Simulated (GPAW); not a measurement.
# Core-hole calculation of the O K edge in AgO (C2/c)

Aim: the dependence of the O K near-edge features of AgO (C2/c) on volume.

Main program and level: GPAW 26.7.0; X-ray absorption from dipole matrix elements to empty bands, plane-wave PAW LDA.

### 1. Starting point

Symmetry: C2/c, No. 15, monoclinic system. The conventional cell has a = 5.852 Å, b = 3.478 Å, c = 5.495 Å, α = 90.00°, β = 107.50°, γ = 90.00°. Nearest to Ag lie 4 O at 2.04 to 2.36 Å. Nearest to O lie 4 Ag at 2.04 to 2.36 Å. Farther neighbours and most contacts between anions are not listed.

Structure file:

```cif
data_structure
_symmetry_space_group_name_H-M 'P 1'
_symmetry_Int_Tables_number 1
_cell_length_a 3.4038
_cell_length_b 3.4038
_cell_length_c 5.4950
_cell_angle_alpha 104.981
_cell_angle_beta 104.981
_cell_angle_gamma 61.448
_cell_volume 53.33
loop_
_atom_site_label
_atom_site_type_symbol
_atom_site_fract_x
_atom_site_fract_y
_atom_site_fract_z
_atom_site_occupancy
Ag1 Ag 0.50000 0.00000 0.50000 1
Ag2 Ag 0.00000 0.50000 0.00000 1
O3 O 0.08400 0.91600 0.75000 1
O4 O 0.91600 0.08400 0.25000 1
```

### 2. The field without a hole

A plain self-consistent run shows whether there is a gap, which decides the set-up of the core-hole run.

scf.py

```python
import numpy as np
from ase import Atoms
from ase.parallel import parprint, paropen
from gpaw import GPAW, PW, FermiDirac, Mixer, MixerDif, setup_paths
from gpaw.test import gen
setup_paths.insert(0, '.')
gen('O', name='nch1s', xcname='LDA', corehole=(1, 0, 0), write_xml=True)
from gpaw.mpi import world
world.barrier()

atoms = Atoms('Ag2O2',
    cell=[[2.926, -1.739, 0],
     [2.926, 1.739, 0],
     [-1.65237837, 0, 5.24067464]],
    scaled_positions=[[0.5, 0, 0.5],
     [0, 0.5, 0],
     [0.084, 0.916, 0.75],
     [0.916, 0.084, 0.25]],
    pbc=True)
atoms.calc = calc = GPAW(legacy_gpaw=True, mode=PW(500), xc='LDA', setups={2: 'nch1s'},
    kpts={'size': (8, 8, 5), 'gamma': True}, occupations=FermiDirac(0.05),
    charge=0, mixer=Mixer(0.1, 5, 50), maxiter=150,
    convergence={'density': 0.0001}, txt='scf.txt')
energy = atoms.get_potential_energy() + calc.get_reference_energy()
ef = calc.get_fermi_level()
out = dict(energy=energy, fermi=ef, forces=atoms.get_forces().tolist())
parprint(f'all-electron energy {energy:.4f} eV, Fermi level {ef:.4f} eV')
ev = np.array([[calc.get_eigenvalues(k, s) for k in range(len(calc.get_ibz_k_points()))] for s in range(calc.get_number_of_spins())])
out['homo'], out['lumo'], out['counts'] = ev[ev < ef].max(), ev[ev > ef].min(), sorted(set((ev < ef).sum((0, 2)).tolist()))
out['filled'] = (ev[:, 0] < ef).sum(1).tolist()
import json
with paropen('out.json', 'w') as f:
    json.dump(out, f)
```

On the command line:

```sh
$ OMP_NUM_THREADS=1 mpirun -n 2 gpaw python scf.py
```

Numbers of over 12 decimals in the logs are rounded to 6 here.

Log:

```text
Input parameters:
  convergence: {density: 0.0001}
  kpts: {gamma: True,
         size: (8, 8, 5)}
  maxiter: 150
  mixer: {backend: pulay,
          beta: 0.1,
          method: separate,
          nmaxold: 5,
          weight: 50}
  mode: {ecut: 500.0,
         name: pw}
  occupations: {fixmagmom: False,
                name: fermi-dirac,
                width: 0.05}
  setups: {2: nch1s}

Initialize ...

[... PAW data sets ...]

Reference energy: -292984.880644  # eV

Spin-paired calculation

[... convergence settings ...]
Symmetries present (total): 1
  [... symmetry matrices ...]

320 k-points: 8 x 8 x 5 Monkhorst-Pack grid + [1/16,1/16,0.000000]
162 k-points in the irreducible part of the Brillouin zone
       k-points in crystal coordinates                weights
   0:     0.00000000    0.00000000    0.00000000          1/320
   1:     0.00000000    0.00000000    0.20000000          2/320
   2:     0.00000000    0.00000000    0.40000000          2/320
   3:     0.00000000    0.12500000   -0.40000000          2/320
   4:     0.00000000    0.12500000   -0.20000000          2/320
   5:     0.00000000    0.12500000    0.00000000          2/320
   6:     0.00000000    0.12500000    0.20000000          2/320
   7:     0.00000000    0.12500000    0.40000000          2/320
   8:     0.00000000    0.25000000   -0.40000000          2/320
   9:     0.00000000    0.25000000   -0.20000000          2/320
          ...
 161:     0.50000000    0.50000000    0.40000000          2/320

Wave functions: Plane wave expansion
  Cutoff energy: 500.000 eV
  Number of coefficients (min, max): 1340, 1375
  Pulay-stress correction: 0.000000 eV/Ang^3 (de/decut=0.000000)
  Using FFTW library
  Wavefunction extrapolation:
    Improved wavefunction reuse through dual PAW basis

Occupation numbers: Fermi-Dirac:
  width: 0.0500  # eV

Eigensolver
   Davidson(niter=2)

Densities:
  Coarse grid: 18*18*30 grid
  Fine grid: 36*36*60 grid
  Total Charge: 0.000000

Density mixing:
  Method: separate
  Backend: pulay
  Linear mixing parameter: 0.1
  old densities: 5
  Width of damping distribution: 1.1
  Damping of long wavelength oscillations: 50

[... Hamiltonian set-up ...]
Number of atoms: 4
Number of atomic orbitals: 32
Number of bands in calculation: 32
Number of valence electrons: 46
Bands to converge: occupied

... initialized

Initializing position-dependent things.

Density initialized from atomic densities
Creating initial wave functions:
  32 bands from LCAO basis set

           O

       Ag

          AO

Atomic positions and initial magnetic moments

Positions:
   0 Ag     0.636811   -0.869500    2.620337    ( 0.0000,  0.0000,  0.0000)
   1 Ag     1.463000    0.869500    0.000000    ( 0.0000,  0.0000,  0.0000)
   2 O      1.686716    1.446848    3.930506    ( 0.0000,  0.0000,  0.0000)
   3 O      2.512905   -1.446848    1.310169    ( 0.0000,  0.0000,  0.0000)

Unit cell:
           periodic     x           y           z      points  spacing
  1. axis:    yes    2.926000   -1.739000    0.000000    18     0.1640
  2. axis:    yes    2.926000    1.739000    0.000000    18     0.1640
  3. axis:    yes   -1.652378    0.000000    5.240675    30     0.1747

  Lengths:   3.403762   3.403762   5.495000
  Angles:  104.980948 104.980948  61.448295

Effective grid spacing dv^(1/3) = 0.1764

iter:   1   -22.741546
iter:   2   -20.210588   -1.73  -1.26
iter:   3   -19.010060   -1.69  -1.41
iter:   4   -18.971454   -2.99  -1.69
iter:   5   -18.889880   -2.96  -1.87
iter:   6   -18.886884   -3.68  -2.52
iter:   7   -18.886448c  -4.43  -2.90
iter:   8   -18.886139c  -4.95  -3.22
iter:   9   -18.886047c  -5.63  -3.42
iter:  10   -18.886047c  -7.41c -4.00c

Converged after 10 iterations.

Dipole moment: (-0.000000, -0.000000, 0.000000) |e|*Ang

Energy contributions relative to reference atoms: (reference = -292984.880644)

Kinetic:         +4.005124
Potential:       -6.625583
External:        +0.000000
XC:             -16.382430
Entropy (-ST):   -0.015735
Local:           +0.124710
SIC:             +0.000000
--------------------------
Free energy:    -18.893914
Extrapolated:   -18.886047

Showing only first 2 kpts
 Kpt  Band  Eigenvalues  Occupancy
  0    21      4.00907    2.00000
  0    22      5.01101    1.99809
  0    23      6.36319    0.00000
  0    24      7.01067    0.00000

  1    21      3.77953    2.00000
  1    22      5.31169    1.43768
  1    23      6.18694    0.00000
  1    24      7.35000    0.00000

Fermi level: 5.35862

No gap
No difference between direct/indirect transitions

Forces in eV/Ang:
  0 Ag   -0.00000    0.00000   -0.00000
  1 Ag    0.00000    0.00000    0.00000
  2 O    -0.00000   -0.24398    0.00000
  3 O     0.00000    0.24398   -0.00000
Scalar-relativistic atomic LDA calculation for O (Oxygen, Z=8)
Core hole in 1s state (1s occupation: 2.0)
300 radial gridpoints.
|------------------------------------------------|
|------------------------------------------------|
[... the atom generator's iteration count ...]

Energy contributions:
-------------------------
Kinetic:      +74.266897
XC:            -7.772280
Potential:   -141.018865
-------------------------
Total:        -74.524248

state      eigenvalue         ekin         rmax
-----------------------------------------------
1s^2.0 :   -18.772897    28.821965        0.130
2s^2.0 :    -0.872866     3.204810        0.874
2p^4.0 :    -0.337925     2.553337        0.813
-----------------------------------------------
(units: Bohr and Hartree)

Generating PAW setup
Kinetic energy of the core from tauc = 57.689706
Cutoffs:
rc(s)=1.300
rc(p)=1.130
rc(d)=1.170
rc(vbar)=1.300
rc(comp)=1.260
rc(nct)=1.300

Kinetic energy of the core states: 57.643930
Charge: 0.0
Core electrons: 2.0
Valence electrons: 6.0
Pseudo-core charge: 0.000776
Shape function alpha=6.299
Pseudo-electron charge 5.666261
state    eigenvalue         norm
--------------------------------
2s(2) :    -0.872866     1.079797
*s    :     0.127134
2p(4) :    -0.337925     0.876472
*p    :     0.662075
*d    :     0.000000
--------------------------------

Diagonalizing with gridspacing h=0.050

state   all-electron     PAW
-------------------------------
2s:      -0.872866    -0.873954
2p:      -0.337925    -0.341740
*d:                    0.050276
*f:                    0.077289
-------------------------------
all-electron energy -293003.7667 eV, Fermi level 5.3586 eV
```

Wall time 47 s (2 MPI ranks of Arm Neoverse V2, shared host); peak memory 0.27 GiB.

The mesh shows no gap, so the system is treated as a metal and the core electron is put at the Fermi level (neutral cell).

### 3. Reference energy of the supercell

The photon energy needs a difference of total energies, so the cell and mesh of the coming hole run are first run without a hole.

scf.py: that of step 2 with these lines changed.

```diff
@@ -10,13 +10,21 @@
 
-atoms = Atoms('Ag2O2',
-    cell=[[2.926, -1.739, 0],
-     [2.926, 1.739, 0],
-     [-1.65237837, 0, 5.24067464]],
-    scaled_positions=[[0.5, 0, 0.5],
-     [0, 0.5, 0],
-     [0.084, 0.916, 0.75],
-     [0.916, 0.084, 0.25]],
+atoms = Atoms('Ag6O6',
+    cell=[[-1.65237837, 0, 5.24067464],
+     [5.852, 0, 0],
+     [2.926, 5.217, 0]],
+    scaled_positions=[[0.5, 0.33333333, 0.83333333],
+     [0.5, 0.66666667, 0.16666667],
+     [0.5, 0, 0.5],
+     [0, 0.16666667, 0.16666667],
+     [0, 0.5, 0.5],
+     [0, 0.83333333, 0.83333333],
+     [0.75, 0.36133333, 0.27733333],
+     [0.75, 0.69466667, 0.61066667],
+     [0.75, 0.028, 0.944],
+     [0.25, 0.63866667, 0.72266667],
+     [0.25, 0.972, 0.056],
+     [0.25, 0.30533333, 0.38933333]],
     pbc=True)
-atoms.calc = calc = GPAW(legacy_gpaw=True, mode=PW(500), xc='LDA', setups={2: 'nch1s'},
-    kpts={'size': (8, 8, 5), 'gamma': True}, occupations=FermiDirac(0.05),
+atoms.calc = calc = GPAW(legacy_gpaw=True, mode=PW(500), xc='LDA', setups={6: 'nch1s'},
+    kpts={'size': (3, 4, 4), 'gamma': True}, occupations=FermiDirac(0.1),
     charge=0, mixer=Mixer(0.1, 5, 50), maxiter=150,
```

Log:

```text
Input parameters:
  convergence: {density: 0.0001}
  kpts: {gamma: True,
         size: (3, 4, 4)}
  maxiter: 150
  mixer: {backend: pulay,
          beta: 0.1,
          method: separate,
          nmaxold: 5,
          weight: 50}
  mode: {ecut: 500.0,
         name: pw}
  occupations: {fixmagmom: False,
                name: fermi-dirac,
                width: 0.1}
  setups: {6: nch1s}

Initialize ...

[...]
2s(2) :    -0.872866     1.079797
*s    :     0.127134
2p(4) :    -0.337925     0.876472
*p    :     0.662075
*d    :     0.000000
--------------------------------

Diagonalizing with gridspacing h=0.050

state   all-electron     PAW
-------------------------------
2s:      -0.872866    -0.873954
2p:      -0.337925    -0.341740
*d:                    0.050276
*f:                    0.077289
-------------------------------
all-electron energy -879011.2497 eV, Fermi level 5.3565 eV
[key lines of the parts left out:]
Converged after 11 iterations.
Dipole moment: (-0.000000, -0.000000, 0.000000) |e|*Ang
Free energy:    -56.717471
Fermi level: 5.35651
```

The job ended after 85 s (2 MPI ranks; peak memory 0.37 GiB; 2.8 min of CPU time).

Reference energy: -879011.250 eV with the cores included.

[end of part 1 of 3]

[Banner, clock and machine lines of the logs are left out without a mark of their own.]

[Logs are printed without paths, hosts, clocks, repeated set-up lines and the standing remarks that a program may print on its own settings, such as how far it seeks lower states.]

[Hosts, paths, dates, database ids (printed as entryN), source tags and the programs' standing remarks are cut or masked in the printed files.]

[Lists of maxima count a maximum above −3 eV only where it reaches 4 % of the highest in the window and stands out from its surroundings by 2 % of it (1.5 % where it reaches 55 %); shoulders and weaker maxima are passed over, and of the rest the first, up to two pre-edge ones and the few strongest are named.]
